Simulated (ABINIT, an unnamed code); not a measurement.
# Ba2H6Ru (Fm-3m): one start, several treatments of the self-energy, part 2 of 2

Aim: compare treatments of exchange, screening and correlation for the gap of Ba2H6Ru (Fm-3m).

ABINIT 10.8.3; LDA and many-body steps on it, plane waves. Known limits of the many-body steps: not at the basis limit; no spin polarisation; d states lean on the start; no spin-orbit coupling; coarse k mesh.

So far. Step 5 (G0W0, Engel-Farid plasmon pole): Against G0W0 in ABINIT (2×2×2 mesh, 107 bands, screening to 114.3 eV, Godby-Needs plasmon pole), the gap moves by +0.008 eV. Step 6 (G0W0, Hybertsen-Louie plasmon pole): Against G0W0 in ABINIT (2×2×2 mesh, 107 bands, screening to 114.3 eV, Godby-Needs plasmon pole), the gap moves by +0.167 eV.

## (7) One-shot Hartree-Fock

This step: one-shot Hartree-Fock on LDA, plane waves, norm-conserving pseudopotentials.

Input file run.abi:

```
acell 3*1.0 Angstrom
rprim 
  -0.000000000000 4.033653720000 4.033653720000
  4.033653720000 0.000000000000 4.033653720000
  4.033653720000 4.033653720000 0.000000000000
ntypat 3
znucl 56 1 44
natom 9
typat 1 1 2 2 2 2 2 2 3
xred 
  0.750000000000 0.750000000000 0.750000000000
  0.250000000000 0.250000000000 0.250000000000
  0.785767060000 0.785767060000 0.214232940000
  0.214232940000 0.785767060000 0.214232940000
  0.785767060000 0.214232940000 0.214232940000
  0.214232940000 0.214232940000 0.785767060000
  0.785767060000 0.214232940000 0.785767060000
  0.214232940000 0.785767060000 0.785767060000
  0.000000000000 0.000000000000 0.000000000000
pp_dirpath "pseudos"
pseudos "Ba.upf, H.upf, Ru.upf"
ecut 40
ngkpt 2 2 2
nshiftk 1
shiftk 0 0 0
kptopt 1
chksymbreak 0
istwfk *1
occopt 1
irdwfk 1
optdriver 4
nband 25
gwcalctyp 5
ecutsigx 40
symsigma 1
nkptgw 2
kptgw 
  0.0000000000 0.0000000000 0.0000000000
  0.5000000000 0.5000000000 0.0000000000
bdgw 
  19 23
  20 23
ixc_sigma 40
fftgw 31
indata_prefix "in"
outdata_prefix "out"
tmpdata_prefix "tmp"
```

Launch:

```console
$ OMP_NUM_THREADS=1 mpirun -n 4 abinit run.abi > log
```

Numbers of over 12 decimals in the logs are rounded to 6 here.

The program printed:

```text
.Version 10.8.3 of ABINIT. v10.8.2 released Aug 2026.

 Symmetries : space group Fm -3 m (#225); Bravais cF (face-center cubic)
[... echo of the input left out ...]
== DATASET  1 ==================================================================
-   mpi_nproc: 4, omp_nthreads: 1 (-1 if OMP is not activated)

--- !DatasetInfo
iteration_state: {dtset: 1, }
dimensions: {natom: 9, nkpt: 3, mband: 25, nsppol: 1, nspinor: 1, nspden: 1, mpw: 10777, }
cutoff_energies: {ecut:  40.0, pawecutdg:  -1.0, }
[...]
Band     E0 <VxcDFT>   SigX SigC(E0)      Z dSigC/dE  Sig(E)    E-E0       E
[...]
22   6.133 -12.695  -8.180   0.000   1.000   0.000  -8.180   4.516  10.648
       23   6.782  -9.396  -4.515   0.000   1.000   0.000  -4.515   4.882  11.663

== END DATASET(S) ==============================================================
================================================================================

 -outvars: echo values of variables after computation  --------
           etotal      0.0000000000E+00
            nband          25
             nkpt           3
          spgroup         225
 [... the other variables as echoed above ...]

 Calculation completed.
```

This step gave:

```
quasiparticle gap on the points computed              : 9.491 eV
starting gap on the mesh                              : 1.676 eV
k of the valence top                                  : 0, 0, 0
k of the conduction bottom                            : 0.5, 0.5, 0
least direct quasiparticle gap on the computed points : 9.671 eV
```

Against G0W0 in ABINIT (2×2×2 mesh, 107 bands, screening to 114.3 eV, Godby-Needs plasmon pole), the gap moves by +6.959 eV.

## (8) Screening, 2×2×2 mesh, 107 bands, screening to 114.3 eV

This step: RPA screening on LDA, plane waves, norm-conserving pseudopotentials.

run.abi: that of step 7 with these lines changed.

```diff
@@ -30,16 +30,14 @@
 irdwfk 1
-optdriver 4
-nband 25
-gwcalctyp 5
-ecutsigx 40
-symsigma 1
-nkptgw 2
-kptgw 
-  0.0000000000 0.0000000000 0.0000000000
-  0.5000000000 0.5000000000 0.0000000000
-bdgw 
-  19 23
-  20 23
-ixc_sigma 40
-fftgw 31
+optdriver 3
+nband 107
+ecuteps 4.2
+inclvkb 2
+awtr 1
+symchi 1
+gwcalctyp 2
+nfreqre 16
+freqremax 40 eV
+nfreqim 8
+spmeth 1
+nomegasf 120
 indata_prefix "in"
```

The program printed:

```text
.Version 10.8.3 of ABINIT. v10.8.2 released Aug 2026.

 Symmetries : space group Fm -3 m (#225); Bravais cF (face-center cubic)
[... echo of the input left out ...]
== DATASET  1 ==================================================================
-   mpi_nproc: 4, omp_nthreads: 1 (-1 if OMP is not activated)

--- !DatasetInfo
iteration_state: {dtset: 1, }
dimensions: {natom: 9, nkpt: 3, mband: 107, nsppol: 1, nspinor: 1, nspden: 1, mpw: 10777, }
cutoff_energies: {ecut:  40.0, pawecutdg:  -1.0, }
electrons: {nelect:   4.20000000E+01, charge:   0.00000000E+00, occopt:   1.00000000E+00, tsmear:   1.00000000E-02, }

 SCREENING: Calculation of the susceptibility and dielectric matrices

 Based on a program developped by R.W. Godby, V. Olevano, G. Onida, and L. Reining.
 Incorporated in ABINIT by V. Olevano, G.-M. Rignanese, and M. Torrent.
.Using double precision arithmetic ; gwpc =  8

[... cell and pseudopotentials left out ...]
--------------------------------------------------------------------------------

 ==== K-mesh for the wavefunctions ====
 Number of points in the irreducible wedge :     3
[... list of points left out ...]
 Together with 48 symmetry operations and time-reversal symmetry
 yields     8 points in the full Brillouin Zone.

 ==== Q-mesh for the screening function ====
 Number of points in the irreducible wedge :     3
[... list of points left out ...]
 Together with 48 symmetry operations and time-reversal symmetry
 yields     8 points in the full Brillouin Zone.

 setmesh: FFT mesh size selected  =    45x   45x   45
          total number of points  =        91125

 vcoul_init : cutoff-mode = AUXILIARY_FUNCTION
 q-points for optical limit:   1
     1)      0.000010    0.000020    0.000030

- screening: taking advantage of time-reversal symmetry
- Maximum band index for partially occupied states nbvw = 21
- Remaining bands to be divided among processors   nbcw = 86
- Number of bands treated by each node ~21

 Number of electrons calculated from density =   42.0000; Expected =   42.0000
 average of density, n =  0.047416
 r_s =    1.7139
 omega_plasma =   21.0048 [eV]

 calculating chi0 at frequencies [eV] :
  1    0.000000E+00    0.000000E+00
  2    2.666667E+00    0.000000E+00
  3    5.333333E+00    0.000000E+00
[...]
23    0.000000E+00    5.349563E+01
 24    0.000000E+00    7.532243E+01

--------------------------------------------------------------------------------
  q-point number  1        q = ( 0.000000, 0.000000, 0.000000) [r.l.u.]
--------------------------------------------------------------------------------
[... chi0 elements left out ...]
  [... further frequencies ...]

 No. of calculated frequencies >  15, stop printing
 For q-point:  0.000010 0.000020 0.000030
  dielectric constant =   4.6940
  dielectric constant without local fields =   5.7637

  Average fulfillment of the sum rule on Im[epsilon] for q-point    1 :     65.27  [%]
[... wings left out ...]
  q-point number  2        q = ( 0.500000, 0.000000, 0.000000) [r.l.u.]
--------------------------------------------------------------------------------
[... chi0 elements left out ...]
  [... further frequencies ...]

 No. of calculated frequencies >  15, stop printing
  Average fulfillment of the sum rule on Im[epsilon] for q-point    2 :     72.96  [%]

 [... 1 further q-points ...]
```

This step gave:

```yaml
eps_infinity_with_local_fields_on_this_mesh_along_the_program_s_q_direction: 4.694
the_same_without_local_fields: 5.764
plasma_frequency: 21.00 eV
plane_waves_in_the_screening_matrix: 339
```

## (9) G0W0, contour deformation

This step: G0W0 on LDA, plane waves, norm-conserving pseudopotentials.

run.abi: that of step 8 with these lines changed.

```diff
@@ -30,14 +30,16 @@
 irdwfk 1
-optdriver 3
+optdriver 4
 nband 107
+gwcalctyp 2
+ecutsigx 40
+symsigma 1
+nkptgw 2
+kptgw 
+  0.0000000000 0.0000000000 0.0000000000
+  0.5000000000 0.5000000000 0.0000000000
+bdgw 
+  19 23
+  20 23
 ecuteps 4.2
-inclvkb 2
-awtr 1
-symchi 1
-gwcalctyp 2
-nfreqre 16
-freqremax 40 eV
-nfreqim 8
-spmeth 1
-nomegasf 120
+irdscr 1
 indata_prefix "in"
```

The program printed:

```text
.Version 10.8.3 of ABINIT. v10.8.2 released Aug 2026.

 Symmetries : space group Fm -3 m (#225); Bravais cF (face-center cubic)
[... echo of the input left out ...]
== DATASET  1 ==================================================================
-   mpi_nproc: 4, omp_nthreads: 1 (-1 if OMP is not activated)

--- !DatasetInfo
iteration_state: {dtset: 1, }
dimensions: {natom: 9, nkpt: 3, mband: 107, nsppol: 1, nspinor: 1, nspden: 1, mpw: 10777, }
cutoff_energies: {ecut:  40.0, pawecutdg:  -1.0, }
[...]
Band     E0 <VxcDFT>   SigX SigC(E0)      Z dSigC/dE  Sig(E)    E-E0       E
[...]
23   6.782  -9.396  -4.515  -3.408   0.804  -0.244  -8.212   1.184   7.966
       23   0.000   0.000   0.000  -0.000   0.000   0.000  -0.000  -0.000  -0.000

== END DATASET(S) ==============================================================
================================================================================

 -outvars: echo values of variables after computation  --------
           etotal      0.0000000000E+00
            nband         107
             nkpt           3
          spgroup         225
 [... the other variables as echoed above ...]

 Calculation completed.
```

Numbers from this step:

* G0W0 gap on the points computed: 2.519 eV
* starting gap on the mesh: 1.676 eV
* k of the valence top: 0, 0, 0
* k of the conduction bottom: 0.5, 0.5, 0
* least direct G0W0 gap on the computed points: 2.786 eV

Against G0W0 in ABINIT (2×2×2 mesh, 107 bands, screening to 114.3 eV, Godby-Needs plasmon pole), the gap moves by −0.013 eV.

## (10) The runs together

```
                               run   mesh  bands  screening cutoff (eV)  DFT gap (eV)  gap on the mesh (eV)  direct (eV)  ε∞ used
    G0W0, Godby-Needs plasmon pole  2×2×2    107                  114.3         1.676                 2.532        2.805     4.66
    G0W0, Engel-Farid plasmon pole  2×2×2    107                  114.3         1.676                 2.540        2.830     4.66
G0W0, Hybertsen-Louie plasmon pole  2×2×2    107                  114.3         1.676                 2.699        3.002     4.66
             one-shot Hartree-Fock  2×2×2      -                      -         1.676                 9.491        9.671        -
         G0W0, contour deformation  2×2×2    107                  114.3         1.676                 2.519        2.786     4.69
```

## (11) Outcome

```json
{
 "G0W0, Godby-Needs plasmon pole": "2.532 eV",
 "G0W0, Engel-Farid plasmon pole": "2.540 eV",
 "G0W0, Hybertsen-Louie plasmon pole": "2.699 eV",
 "one-shot Hartree-Fock": "9.491 eV",
 "G0W0, contour deformation": "2.519 eV",
 "known limits": "not at the basis limit; no spin polarisation; d states lean on the start; no spin-orbit coupling; coarse k mesh"
}
```

G0W0, Engel-Farid plasmon pole: +0.008 eV against G0W0, Godby-Needs plasmon pole. G0W0, Hybertsen-Louie plasmon pole: +0.167 eV against G0W0, Godby-Needs plasmon pole. One-shot Hartree-Fock: +6.959 eV against G0W0, Godby-Needs plasmon pole. G0W0, contour deformation: −0.013 eV against G0W0, Godby-Needs plasmon pole. Bare exchange alone opens the gap to 9.49 eV; against G0W0, correlation takes back 6.96 eV. Bands and cutoff are finite, so the gap is not at the basis limit. The miss can reach some tenths of an eV and take either sign; the mesh is an error of its own. In the G0W0 runs levels were corrected at 2 k points alone, so a gap called «on the mesh» is the least over those, and an edge elsewhere would be missed. The 2×2×2 mesh is coarse for this cell, which bears on the long-range parts of exchange and screening. The runs have no spin polarisation. For a closed low-spin shell that is the natural state; where a d or f shell is open it is a constraint, and the gap is then not the crystal's own. With d states at the gap, one-shot GW leans hard on its start. The many-body steps are scalar-relativistic: spin-orbit coupling is not in them.

[Paths, hosts, dates, memory and timing lines, banners, echoed tables and standing remarks are left out of the program output.]

[Logs are printed without paths, hosts, clocks, repeated set-up lines and the standing remarks that a program may print on its own settings, such as how far it seeks lower states.]

[Runs of the session that timed out or met a known fault of the program may be left out.]

[Hosts, paths, dates, database ids (printed as entryN), source tags and the programs' standing remarks are cut or masked in the printed files.]

[G0W0 gaps are taken among the corrected bands and points alone; a level outside them can change the order at an edge.]

[Where the unnamed code stands beside ABINIT at settings called matched, ABINIT's density can come from a denser mesh and the files from another edition; pairs whose starting gaps differed by over 0.03 eV were left out, so agreement reads better than it is.]
